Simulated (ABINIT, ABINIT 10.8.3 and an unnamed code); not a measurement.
# CdS (Hawleyite): one GW calculation in two programs

Aim: repeat a many-body step on CdS (Hawleyite) in a second program.

Calculated with ABINIT 10.8.3 and the unnamed code; PBE and many-body steps on it, plane waves.

### Step 1. The structure

Symmetry: F-43m, No. 216, cubic system. The conventional cell has a = 5.916 Å, b = 5.916 Å, c = 5.916 Å, α = 90.00°, β = 90.00°, γ = 90.00°. Cd has 4 S at 2.56 Å nearest. Nearest to S lie 4 Cd at 2.56 Å. Farther neighbours and most contacts between anions are not listed.

 The runs that relaxed it are not among those shown.

### Step 2. Empty states on the mesh, 4×4×4 mesh, 379 bands

This step: ABINIT 10.8.3; DFT, PBE, plane waves, norm-conserving pseudopotentials.

The sums over transitions need many empty states on a uniform mesh; this step solves for them.

Contents of run.abi:

```
acell 3*1.0 Angstrom
rprim 
  -0.000000000000 2.958200000000 2.958200000000
  2.958200000000 -0.000000000000 2.958200000000
  2.958200000000 2.958200000000 -0.000000000000
ntypat 2
znucl 48 16
natom 2
typat 1 2
xred 
  0.000000000000 0.000000000000 0.000000000000
  0.250000000000 0.250000000000 0.250000000000
pp_dirpath "pseudos"
pseudos "Cd.upf, S.upf"
ecut 47
ngkpt 4 4 4
nshiftk 1
shiftk 0 0 0
kptopt 1
chksymbreak 0
iscf -2
irdden 1
istwfk *1
nband 379
nbdbuf 34
tolwfr 1e-09
nstep 60
prtvol 0
indata_prefix "in"
outdata_prefix "out"
tmpdata_prefix "tmp"
```

Started as:

```bash
> OMP_NUM_THREADS=1 mpirun -n 8 abinit run.abi > log
```

Numbers of over 12 decimals in the logs are rounded to 6 here.

The log of the run:

```text
.Version 10.8.3 of ABINIT. v10.8.2 released Aug 2026.

 Symmetries : space group F-4 3 m (#216); Bravais cF (face-center cubic)
[... echo of the input left out ...]
== DATASET  1 ==================================================================
-   mpi_nproc: 8, omp_nthreads: 1 (-1 if OMP is not activated)

--- !DatasetInfo
iteration_state: {dtset: 1, }
dimensions: {natom: 2, nkpt: 8, mband: 379, nsppol: 1, nspinor: 1, nspden: 1, mpw: 5410, }
cutoff_energies: {ecut:  47.0, pawecutdg:  -1.0, }
[...]
7.55904    7.55904    7.55904    7.58087    7.67856    7.67867    7.69642    7.69859
   7.69865    7.69900    7.76709    7.76775    7.77114    7.78450    7.79054    7.79339
   7.81960    7.82771    7.83385
 prteigrs : prtvol=0 or 1, do not print more k-points.

== END DATASET(S) ==============================================================
================================================================================

 -outvars: echo values of variables after computation  --------
            nband         379
             nkpt           8
          spgroup         216
 [... the other variables as echoed above ...]

 Calculation completed.
```

8 MPI ranks of Intel Xeon Platinum 8488C (Sapphire Rapids), shared host.

This step gave:

| Item | Value |
| --- | --- |
| gap | 1.051 eV |
| k of the valence top | 0, 0, 0 |
| k of the conduction bottom | 0, 0, 0 |
| least direct gap | 1.051 eV |
| k points computed | 8 |
| lowest point of the top converged band, above the valence top | 190.5673 eV |

On this mesh the gap is 1.051 eV.

The density comes from a self-consistent run that is not shown.

### Step 3. Screening, 4×4×4 mesh, 148 bands, screening to 176.9 eV

The RPA dielectric matrix is built and inverted for each q.

This step: RPA screening on PBE, plane waves, norm-conserving pseudopotentials.

Changes to run.abi since step 2:

```diff
@@ -20,10 +20,11 @@
 chksymbreak 0
-iscf -2
-irdden 1
 istwfk *1
-nband 379
-nbdbuf 34
-tolwfr 1e-09
-nstep 60
-prtvol 0
+occopt 1
+irdwfk 1
+optdriver 3
+nband 148
+ecuteps 6.5
+inclvkb 2
+awtr 1
+symchi 1
 indata_prefix "in"
```

The log of the run:

```text
.Version 10.8.3 of ABINIT. v10.8.2 released Aug 2026.

 Symmetries : space group F-4 3 m (#216); Bravais cF (face-center cubic)
[... echo of the input left out ...]
== DATASET  1 ==================================================================
-   mpi_nproc: 8, omp_nthreads: 1 (-1 if OMP is not activated)

--- !DatasetInfo
iteration_state: {dtset: 1, }
dimensions: {natom: 2, nkpt: 8, mband: 148, nsppol: 1, nspinor: 1, nspden: 1, mpw: 5410, }
cutoff_energies: {ecut:  47.0, pawecutdg:  -1.0, }
electrons: {nelect:   2.60000000E+01, charge:   0.00000000E+00, occopt:   1.00000000E+00, tsmear:   1.00000000E-02, }

 SCREENING: Calculation of the susceptibility and dielectric matrices

 Based on a program developped by R.W. Godby, V. Olevano, G. Onida, and L. Reining.
 Incorporated in ABINIT by V. Olevano, G.-M. Rignanese, and M. Torrent.
.Using double precision arithmetic ; gwpc =  8

[... cell and pseudopotentials left out ...]
--------------------------------------------------------------------------------

 ==== K-mesh for the wavefunctions ====
 Number of points in the irreducible wedge :     8
[... list of points left out ...]
 Together with 24 symmetry operations and time-reversal symmetry
 yields    64 points in the full Brillouin Zone.

 ==== Q-mesh for the screening function ====
 Number of points in the irreducible wedge :     8
[... list of points left out ...]
 Together with 24 symmetry operations and time-reversal symmetry
 yields    64 points in the full Brillouin Zone.

 setmesh: FFT mesh size selected  =    36x   36x   36
          total number of points  =        46656

 vcoul_init : cutoff-mode = AUXILIARY_FUNCTION
 q-points for optical limit:   1
     1)      0.000010    0.000020    0.000030

- screening: taking advantage of time-reversal symmetry
- Maximum band index for partially occupied states nbvw = 13
- Remaining bands to be divided among processors   nbcw = 135
- Number of bands treated by each node ~16

 Number of electrons calculated from density =   26.0000; Expected =   26.0000
 average of density, n =  0.074416
 r_s =    1.4749
 omega_plasma =   26.3140 [eV]

 calculating chi0 at frequencies [eV] :
  1    0.000000E+00    0.000000E+00
  2    0.000000E+00    2.631405E+01

--------------------------------------------------------------------------------
  q-point number  1        q = ( 0.000000, 0.000000, 0.000000) [r.l.u.]
--------------------------------------------------------------------------------
[... chi0 elements left out ...]
 For q-point:  0.000010 0.000020 0.000030
  dielectric constant =  12.1274
  dielectric constant without local fields =  12.8600

  Average fulfillment of the sum rule on Im[epsilon] for q-point    1 :     72.18  [%]
[... wings left out ...]
  q-point number  2        q = ( 0.250000, 0.000000, 0.000000) [r.l.u.]
--------------------------------------------------------------------------------
[... chi0 elements left out ...]
  Average fulfillment of the sum rule on Im[epsilon] for q-point    2 :     82.25  [%]

 [... 6 further q-points ...]
```

Numbers from this step:

```
ε∞ with local fields, on this mesh, along the program's q direction : 12.13
the same without local fields                                       : 12.86
plasma frequency                                                    : 26.31 eV
plane waves in the screening matrix                                 : 283
```

Local fields lower ε∞ by 6 %. On a Γ-centred mesh this coarse the value itself is usually too large, while a short band sum pulls it down.

### Step 4. ABINIT, norm-conserving, Godby-Needs plasmon pole

The self-energy is evaluated for the states that the input lists, and the levels follow from it, in one-shot runs by the linearised quasiparticle equation.

This step: G0W0 on PBE, plane waves, norm-conserving pseudopotentials.

Changes to run.abi since step 3:

```diff
@@ -23,8 +23,15 @@
 irdwfk 1
-optdriver 3
+optdriver 4
 nband 148
+gwcalctyp 0
+ecutsigx 47
+symsigma 1
+nkptgw 1
+kptgw 
+  0.0000000000 0.0000000000 0.0000000000
+bdgw 
+  11 17
 ecuteps 6.5
-inclvkb 2
-awtr 1
-symchi 1
+irdscr 1
+ppmodel 1
 indata_prefix "in"
```

The log of the run:

```text
.Version 10.8.3 of ABINIT. v10.8.2 released Aug 2026.

 Symmetries : space group F-4 3 m (#216); Bravais cF (face-center cubic)
[... echo of the input left out ...]
== DATASET  1 ==================================================================
-   mpi_nproc: 8, omp_nthreads: 1 (-1 if OMP is not activated)

--- !DatasetInfo
iteration_state: {dtset: 1, }
dimensions: {natom: 2, nkpt: 8, mband: 148, nsppol: 1, nspinor: 1, nspden: 1, mpw: 5410, }
cutoff_energies: {ecut:  47.0, pawecutdg:  -1.0, }
electrons: {nelect:   2.60000000E+01, charge:   0.00000000E+00, occopt:   1.00000000E+00, tsmear:   1.00000000E-02, }

 SIGMA: Calculation of the GW corrections

 Based on a program developped by R.W. Godby, V. Olevano, G. Onida, and L. Reining.
 Incorporated in ABINIT by V. Olevano, G.-M. Rignanese, and M. Torrent.
.Using double precision arithmetic ; gwpc =  8

[... cell and pseudopotentials left out ...]
--------------------------------------------------------------------------------

 ==== K-mesh for the wavefunctions ====
 Number of points in the irreducible wedge :     8
[... list of points left out ...]
 Together with 24 symmetry operations and time-reversal symmetry
 yields    64 points in the full Brillouin Zone.

 ==== Q-mesh for screening function ====
 Number of points in the irreducible wedge :     8
[... list of points left out ...]
 Together with 24 symmetry operations and time-reversal symmetry
 yields    64 points in the full Brillouin Zone.

 vcoul_init : cutoff-mode = AUXILIARY_FUNCTION
 q-points for optical limit:   1
     1)      0.000010    0.000020    0.000030
 setmesh: FFT mesh size selected  =    50x   50x   50
          total number of points  =       125000

 Number of electrons calculated from density =   26.0000; Expected =   26.0000
 average of density, n =  0.074416
 r_s =    1.4749
 omega_plasma =   26.3140 [eV]

 === KS Band Gaps ===
  >>>> For spin  1
   Minimum direct gap =   1.0517 [eV], located at k-point      :   0.0000  0.0000  0.0000
   Fundamental gap    =   1.0517 [eV], Top of valence bands at :   0.0000  0.0000  0.0000
                                       Bottom of conduction at :   0.0000  0.0000  0.0000
 SIGMA fundamental parameters:
 PLASMON POLE MODEL  1
 number of plane-waves for SigmaX                 5329
 number of plane-waves for SigmaC and W            283
 number of plane-waves for wavefunctions          5329
 number of bands                                   148
 number of independent spin polarizations            1
 number of spinorial components                      1
 number of k-points in IBZ                           8
 number of q-points in IBZ                           8
 number of symmetry operations                      24
 number of k-points in BZ                           64
 number of q-points in BZ                           64
 number of frequencies for dSigma/dE                 9
 frequency step for dSigma/dE [eV]                0.25
 number of omega for Sigma on real axis              0
 max omega for Sigma on real axis  [eV]           0.00
 zcut for avoiding poles [eV]                     0.10

 EPSILON^-1 parameters (SCR file):
 dimension of the eps^-1 matrix on file            283
 dimension of the eps^-1 matrix used               283
 number of plane-waves for wavefunctions          5329
 number of bands                                   148
 number of q-points in IBZ                           8
 number of frequencies                               2
 number of real frequencies                          1
 number of imag frequencies                          1

 matrix elements of self-energy operator (all in [eV])

 Perturbative Calculation

--- !SelfEnergy_ee
iteration_state: {dtset: 1, }
kpoint     : [   0.000,    0.000,    0.000, ]
spin       : 1
KS_gap     :    1.052
QP_gap     :    1.982
Delta_QP_KS:    0.930
data: !SigmaeeData |
     Band     E0 <VxcDFT>   SigX SigC(E0)      Z dSigC/dE  Sig(E)    E-E0       E
       11   3.886 -15.122 -18.135   1.990   0.777  -0.287 -15.917  -0.795   3.090
       12   3.886 -15.122 -18.135   1.990   0.777  -0.287 -15.917  -0.795   3.090
       13   3.886 -15.122 -18.135   1.990   0.777  -0.287 -15.917  -0.795   3.090
       14   4.937 -10.572  -6.678  -3.727   0.809  -0.236 -10.437   0.135   5.072
       15  10.422 -10.464  -5.655  -4.358   0.806  -0.241 -10.100   0.363  10.785
       16  10.422 -10.464  -5.655  -4.358   0.806  -0.241 -10.100   0.363  10.785
       17  10.422 -10.464  -5.655  -4.358   0.806  -0.241 -10.100   0.363  10.785

== END DATASET(S) ==============================================================
================================================================================

 -outvars: echo values of variables after computation  --------
           etotal      0.0000000000E+00
            nband         148
             nkpt           8
          spgroup         216
 [... the other variables as echoed above ...]

 Calculation completed.
```

Numbers from this step:

```yaml
g0w0_gap_on_the_points_computed: 1.982 eV
starting_gap_on_the_mesh: 1.051 eV
k_of_the_valence_top: 0, 0, 0
k_of_the_conduction_bottom: 0, 0, 0
z_at_the_valence_top: 0.777
z_at_the_conduction_bottom: 0.809
least_direct_g0w0_gap_on_the_computed_points: 1.982 eV
```

The gap on the mesh goes from 1.05 eV to 1.98 eV, a correction of +0.93 eV.

### Step 5. The unnamed code, norm-conserving, Godby-Needs plasmon pole

This step: unnamed code; G0W0 on PBE, plane waves, norm-conserving pseudopotentials.

G0W0 replaces the xc potential by the self-energy, built once from these orbitals. Only a window of levels is corrected, while the sums run over the empty bands that the input names.

Contents of input.yaml:

```yaml
crystal:
  lattice:
    - [0.0, 2.9582, 2.9582]
    - [2.9582, 0.0, 2.9582]
    - [2.9582, 2.9582, 0.0]
  atoms:
    - { symbol: Cd, position: [0.0, 0.0, 0.0] }
    - { symbol: S, position: [0.25, 0.25, 0.25] }
kpoints:
  mp_grid: { grid: [4, 4, 4] }
hamiltonian:
  xc: pbe
  pseudopotentials: { kind: nc, accuracy: standard }
scf:
  occupations: { method: fixed }
gw:
  n_empty_bands: 135
  ecut_chi: 176.87
  qp_bands: [v2, c2]
  qp_kpoints: [[0.0, 0.0, 0.0]]
  screening: { model: godby_needs }
  pair_densities: pseudo
  plasmon_pole_fit_frequency: 26.314
basis:
  ecutwfc: 1278.94
```

Started as:

```bash
> dft run input.yaml --threads 8 --pin off --max-ram 14745MiB --backend cpu --events-out ev --progress --plain --runs-dir out
```

The log of the run:

```text
Warning: basis.ecutwfc = 1278.94 eV is below the records' recommended 1387.780699 eV, and the density's cutoff is lower with it unless basis.ecutrho_ratio is high enough to keep the records' density cutoff: compare with a run at a higher cutoff
Engine: dft, x86_64-unknown-linux-gnu
Pseudopotentials: kind: nc
Pseudopotential: Cd, nc, valence charge 20, recommended cutoff 1387.780699 eV (normal), Cd.nc.paw (PseudoDojo's, or run here from an input of PseudoDojo's; its table is named by hamiltonian.pseudopotentials.accuracy)
Pseudopotential: S, nc, valence charge 6, recommended cutoff 770 eV (normal), S.nc.paw (PseudoDojo's, or run here from an input of PseudoDojo's; its table is named by hamiltonian.pseudopotentials.accuracy)
Functional definition: PBE
  parameter kappa = 0.804
  parameter beta = 0.066725
  exchange = pbe_x(kappa = kappa, mu = beta*pi^2/3)
  correlation = pbe_c(beta = beta)
Crystal: 2 atoms, lattice volume = 51.774 Å³
Basis set: ecut = 1278.94 eV, 5329 PW (Γ)
Bands: 17, of which v1, the nominal top of the filled ones, is band 13 counted from 1 (12 counted from 0)
Symmetry: 24 space group operations
Space group: F-43m (ITA 216), of the structure as read, at distance tolerance 3.7e-5 Å
k-points: 8 of 64 (time reversal used)
Non-local potential: Cd, projectors of the file, l = 0: 2, l = 1: 2, l = 2: 2
Non-local potential: S, projectors of the file, l = 0: 2, l = 1: 2, l = 2: 2
Initial density: superposition of atomic densities (chi_scale 0.1, normalization cell, long waves kept (reshape's long-wave potential 0.00 eV rms))
Initial wavefunctions: pseudopotential atomic-orbital guess
Functional: x = pbe(κ = 0.804, μ = 0.219515), c = pbe(β = 0.066725)
SCF iter   1: F=—  HF=-5071.869342 eV  |F-HF|=—  |Δ(HF+E_count)|=         —  Δρ=3.36e-2  dr2=4.31e-1  ethr=3.10e-3  ⟨swp⟩=5.5  Hψ=661  notcnv=0  defer=5
preconditioner: auto → none  [insulator: Δε(μ)=1.255 eV  Ē_g=12.426 eV  n_scr=14 (ndim 8)  ℏωp=21.9 eV  f_vac=0.085  ε∞_Penn≈4.1]
SCF iter   2: F=—  HF=-5071.769687 eV  |F-HF|=—  |Δ(HF+E_count)|=   9.97e-2  Δρ=1.20e-2  dr2=3.42e-2  ethr=1.66e-3  ⟨swp⟩=2.4  Hψ=288  notcnv=0  defer=13
SCF iter   3: F=—  HF=-5071.769840 eV  |F-HF|=—  |Δ(HF+E_count)|=   1.53e-4  Δρ=5.15e-3  dr2=6.88e-3  ethr=1.31e-4  ⟨swp⟩=2.0  Hψ=258  notcnv=0  defer=13
SCF iter   4: F=—  HF=-5071.770917 eV  |F-HF|=—  |Δ(HF+E_count)|=   1.08e-3  Δρ=1.28e-3  dr2=8.00e-4  ethr=2.65e-5  ⟨swp⟩=2.6  Hψ=237  notcnv=0  defer=13
SCF iter   5: F=—  HF=-5071.770672 eV  |F-HF|=—  |Δ(HF+E_count)|=   2.45e-4  Δρ=2.39e-4  dr2=1.04e-5  ethr=3.08e-6  ⟨swp⟩=2.1  Hψ=250  notcnv=0  defer=16
SCF iter   6: F=—  HF=-5071.770683 eV  |F-HF|=—  |Δ(HF+E_count)|=   1.10e-5  Δρ=3.51e-5  dr2=2.65e-7  ethr=3.98e-8  ⟨swp⟩=2.0  Hψ=216  notcnv=0  defer=7
SCF iter   7: F=-5071.770683 eV  HF=-5071.770683 eV  |F-HF|=3.88e-9  |Δ(HF+E_count)|=   2.67e-7  Δρ=1.03e-5  dr2=1.36e-8  ethr=3.85e-10  ⟨swp⟩=7.8  Hψ=750  notcnv=0
SCF 1 converged in 7 iterations: F = -5071.770683 eV  dr2 = 1.36e-8
NSCF: frozen V_eff on 8 k-points
G₀W₀ screening: q 1/8
[... further progress lines ...]
NSCF: frozen V_eff on 1 k-points
SCF converged after 7 iterations
Free energy (F): -5071.770683 eV
Harris-Foulkes:  -5071.770683 eV  (|F-HF|=3.88e-9)
Internal energy: -5071.770683 eV  (E = F + TS)
E sigma→0 (E₀):  -5071.770683 eV
Fermi energy:    6.412299 eV
--- Per-component energies (eV) ---
  E_band       = -517.668470
  E_kinetic    = 1778.813402
  E_local      = -5393.896293  (includes V_loc(G=0)·N_el)
  E_nonlocal   = 156.022209
  E_hartree    = 1799.040219
  E_xc         = -744.899446
  E_vxc        = -656.683306  (∫ρ·V_xc dr)
  E_ewald      = -2666.850774
  E_smearing   = -0.000000  (= −TS)
  E_closure    = -0.000000  (closes the sum)
  Σ components = -5071.770683   (vs F -5071.770683, Δ=0.00e0)
--- Band table (eV; the first three rows and the last of 8) ---
  k-point 0: bands = [... 9 lower, -0.7666, 6.4123, 6.4123, 6.4123, 7.4535, 12.9349, 12.9349, 12.9349]
  k-point 1: bands = [... 9 lower, -0.7626, 4.0163, 6.0473, 6.0473, 9.0891, 12.6348, 13.4146, 13.4146]
  k-point 2: bands = [... 9 lower, -0.4209, 2.2615, 5.7201, 5.7201, 9.3473, 13.3918, 13.3918, 13.7409]
  k-point 7: bands = [... 9 lower, -0.2004, 2.7083, 4.3301, 4.3708, 11.6442, 11.8413, 13.5426, 14.4498]
--- G₀W₀: ω_p = 26.3140 eV, 64 q-points, 135 empty bands' worth ---
  eigenvalues of the whole cell's RPA ε∞ on this k-mesh (on a slab, of 1 + 4πα/V) = 11.7111, 11.7111, 11.7111; static W/v taken at q = 0 is 0.085389
  GN-PPA: 1051560/4828321 pairs with Re ω̃² < 0 across q-mesh
  bands read: the sum over 148 bands ends inside a degenerate multiplet in 1 slot, whose members it reads at an even weight; the widest, k=6: bands 148 to 149 (counted from 1) at 1/2 each
    ik  band        ε_KS         Σx   Σc(E_QP)       V_xc       Z   E_QP_lin       E_QP  E_QP is
     0    12      6.4123   -18.2262     2.3161   -15.1089  0.7740     5.6069     5.6111  root
     0    13      6.4123   -18.2262     2.3161   -15.1089  0.7740     5.6069     5.6111  root
     0    14      7.4535    -6.6889    -3.8182   -10.5803  0.8087     7.5268     7.5267  root
     0    15     12.9349    -5.6572    -4.4717   -10.4642  0.8039    13.2710    13.2701  root
```

It took 6.5 s on 8 threads; peak memory 1.6 GiB.

In the SCF lines HF is the Harris–Foulkes energy and dr2 the Hartree energy of the density residual, in eV; the loop may stop once dr2 is under the threshold and the program's other checks hold. Hψ counts applications of the Hamiltonian.

This step gave:

- G0W0 gap on the points computed: 1.916 eV
- starting gap on the mesh: 1.041 eV
- Z at the valence top: 0.7740
- Z at the conduction bottom: 0.8087
- k of the valence top: 0, 0, 0
- k of the conduction bottom: 0, 0, 0
- gap by the linearised equation: 1.920 eV

Against G0W0 in ABINIT (4×4×4 mesh, 148 bands, screening to 176.9 eV, Godby-Needs plasmon pole), the gap moves by −0.066 eV.

[end of part 1 of 2]

[Paths, hosts, dates, memory and timing lines, banners, echoed tables and standing remarks are left out of the program output.]

[Logs are printed without paths, hosts, clocks, repeated set-up lines and the standing remarks that a program may print on its own settings, such as how far it seeks lower states.]

[Runs of the session that timed out or met a known fault of the program may be left out.]

[Hosts, paths, dates, database ids (printed as entryN), source tags and the programs' standing remarks are cut or masked in the printed files.]

[G0W0 gaps are taken among the corrected bands and points alone; a level outside them can change the order at an edge.]

[Where the unnamed code stands beside ABINIT at settings called matched, ABINIT's density can come from a denser mesh and the files from another edition; pairs whose starting gaps differed by over 0.03 eV were left out, so agreement reads better than it is.]
